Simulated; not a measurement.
## CaF2 (Fluorite, Fm-3m): largest Born charge in size, a third of the trace against volume, fitted and tested on a withheld row

System: CaF2 (Fluorite, Fm-3m), 2 F and 1 Ca in the cell. From the study “Phonons of CaF2 (Fluorite, Fm-3m) against volume”.

Method: DFT PBE, scalar-relativistic, plane waves, PAW; PAW set soft_1. Settings shared by all rows: cutoff 420 eV, 8×8×8 k-mesh. Only the zone centre was solved, so an instability at another wavevector cannot show here.

Each row is one cell with its response, relaxed at fixed volume as far as symmetry leaves anything free; energies are extrapolated to zero smearing, and E0 is that at rest; shape and atoms are relaxed in each cell where symmetry leaves them free.

Results; the value marked ? is withheld:

| volume (Å³/atom) | largest Born charge in size, a third of the trace (e) |
| --- | --- |
| 12.553 | 2.3876 |
| 12.832 | 2.3820 |
| 13.111 | 2.3769 |
| 13.39 | 2.3723 |
| 13.669 | ? |
| 13.809 | 2.3662 |
| 13.948 | 2.3643 |
| 14.227 | 2.3609 |
| 14.506 | 2.3578 |
| 14.785 | 2.3550 |

Q: Choose a law, fit it, and give the withheld largest Born charge in size, a third of the trace (volume = 13.669 Å³/atom).

**Law.** No simple law fixes how Z* follows the volume; over a few percent its logarithm is smooth, so a cubic in u = ln(V/13.809) is fitted. In symbols, ln Z* = c0 + c1 u + c2 u² + c3 u³, with largest Born charge in size, a third of the trace in e.

**Fit.** Least squares on 9 rows gives c0 = 0.86128, c1 = -0.079486, c2 = 0.144825 and c3 = -0.118684.

```csv
volume (Å³/atom),ln Z*,computed,fit,computed − fit
12.553,0.8703,2.3876,2.38758,0.00002
12.832,0.8679,2.3820,2.38200,0.00000
13.111,0.8658,2.3769,2.37693,-0.00003
13.39,0.8639,2.3723,2.37232,-0.00002
13.809,0.8613,2.3662,2.36619,0.00001
13.948,0.8605,2.3643,2.36434,-0.00004
14.227,0.8590,2.3609,2.36088,0.00002
14.506,0.8577,2.3578,2.35774,0.00006
14.785,0.8565,2.3550,2.35488,0.00012
```

At u = 0 the slope d ln Z* / d ln V is -0.0795, so Z* falls as the cell expands.

**Prediction.** At volume = 13.669 Å³/atom, the fit gives ln Z* = 0.8621, so the law predicts 2.36814 e. The computed value is 2.3681 e, within one unit of its last digit of the prediction. The row lies between fitted rows, so this is an interpolation.

Measured cost of this study's runs, whether or not they are used above (PBE, CaF2, 3 atoms, k-mesh 8×8×8, cutoff 420 eV), all on 4 threads of Arm Neoverse V1, shared host:

| run | runs | wall time |
| --- | --- | --- |
| cell relaxation | 2 | 1.5 to 2.7 s each |
| DFPT phonons and Raman tensors | 1 | 76 s |
| SCF | 9 | 0.51 to 0.58 s each |
| DFPT phonons | 9 | 8.8 to 10 s each |

[Logs are printed without paths, hosts, clocks, repeated set-up lines and the standing remarks that a program may print on its own settings, such as how far it seeks lower states.]

[Hosts, paths, dates, database ids (printed as entryN), source tags and the programs' standing remarks are cut or masked in the printed files.]
